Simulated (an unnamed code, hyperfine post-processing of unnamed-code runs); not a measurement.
# LiNiPO4: working out a paramagnetic 7Li shift

A spin-polarised calculation (DFT, PBEsol+U, plane-wave PAW, default files (PAW set soft_2), collinear spin, scalar-relativistic; the unnamed code) with all Ni moments parallel (S = 1 each) puts a spin density ρ↑ − ρ↓ of -0.002024 e/Å³, counted along the moments, at one Li nucleus (6 Ni through links of 103 to 108° (6)). Take g = 2, spin-only moments and Θ = 0 K (a pure Curie law); γ/2π of 7Li is 16.5483 MHz/T.

**Task.** Find the contact field, the hyperfine constant and the contact shift at 320 K and 380 K, supposing that the crystal is a paramagnet with these local moments at both.

1. A spin density ρ_s carries a moment density μB ρ_s, and the contact field is B_c = (2μ₀/3) μB ρ_s. For 1 e/Å³ that is 7.769 T, so B_c = -0.01572 T.

2. With H = A S·I summed over the ions, A = γB_c/(2πS) = 16.5483 × −0.01572 / 1 = -0.260 MHz.

3. In a field B0 the paramagnet reaches only a fraction of saturation, M/M_sat = g μB (S + 1) B0 / [3 k_B (T − Θ)]. At 320 K this is 2.7988e-03 per tesla, or 1.32 % at 4.7 T.

4. The shift is that fraction of B_c over B0, so B0 drops out: δ = -0.01572 × 2.7988e-03 × 10⁶ = -44 ppm at 320 K.

5. At 380 K it scales by (320 − Θ)/(380 − Θ) = 0.842, to -37 ppm.

6. The sign says that the spin at the nucleus is opposite to the Ni moments, as where spin polarisation outweighs delocalisation. Over this level and the 2 others of the session's ladder with the same moment and an open gap (any hybrids aside), the field runs from -0.0295 to -0.0157 T. Spin flips in this cell gave a rough Θ of -45 K, not relied on, which would scale the first shift by 0.88. Orbital and pseudocontact parts are not included.

Cost of the run (unnamed code, SCF and fields at the nuclei, PBEsol+U, spin-polarised, LiNiPO4, 14 atoms, k-mesh 5×4×5, cutoff 420 eV): 57 s of wall time on 4 threads of AMD EPYC 7R43 (Zen 3), shared host.

[Hosts, paths, dates, database ids (printed as entryN), source tags and the programs' standing remarks are cut or masked in the printed files.]
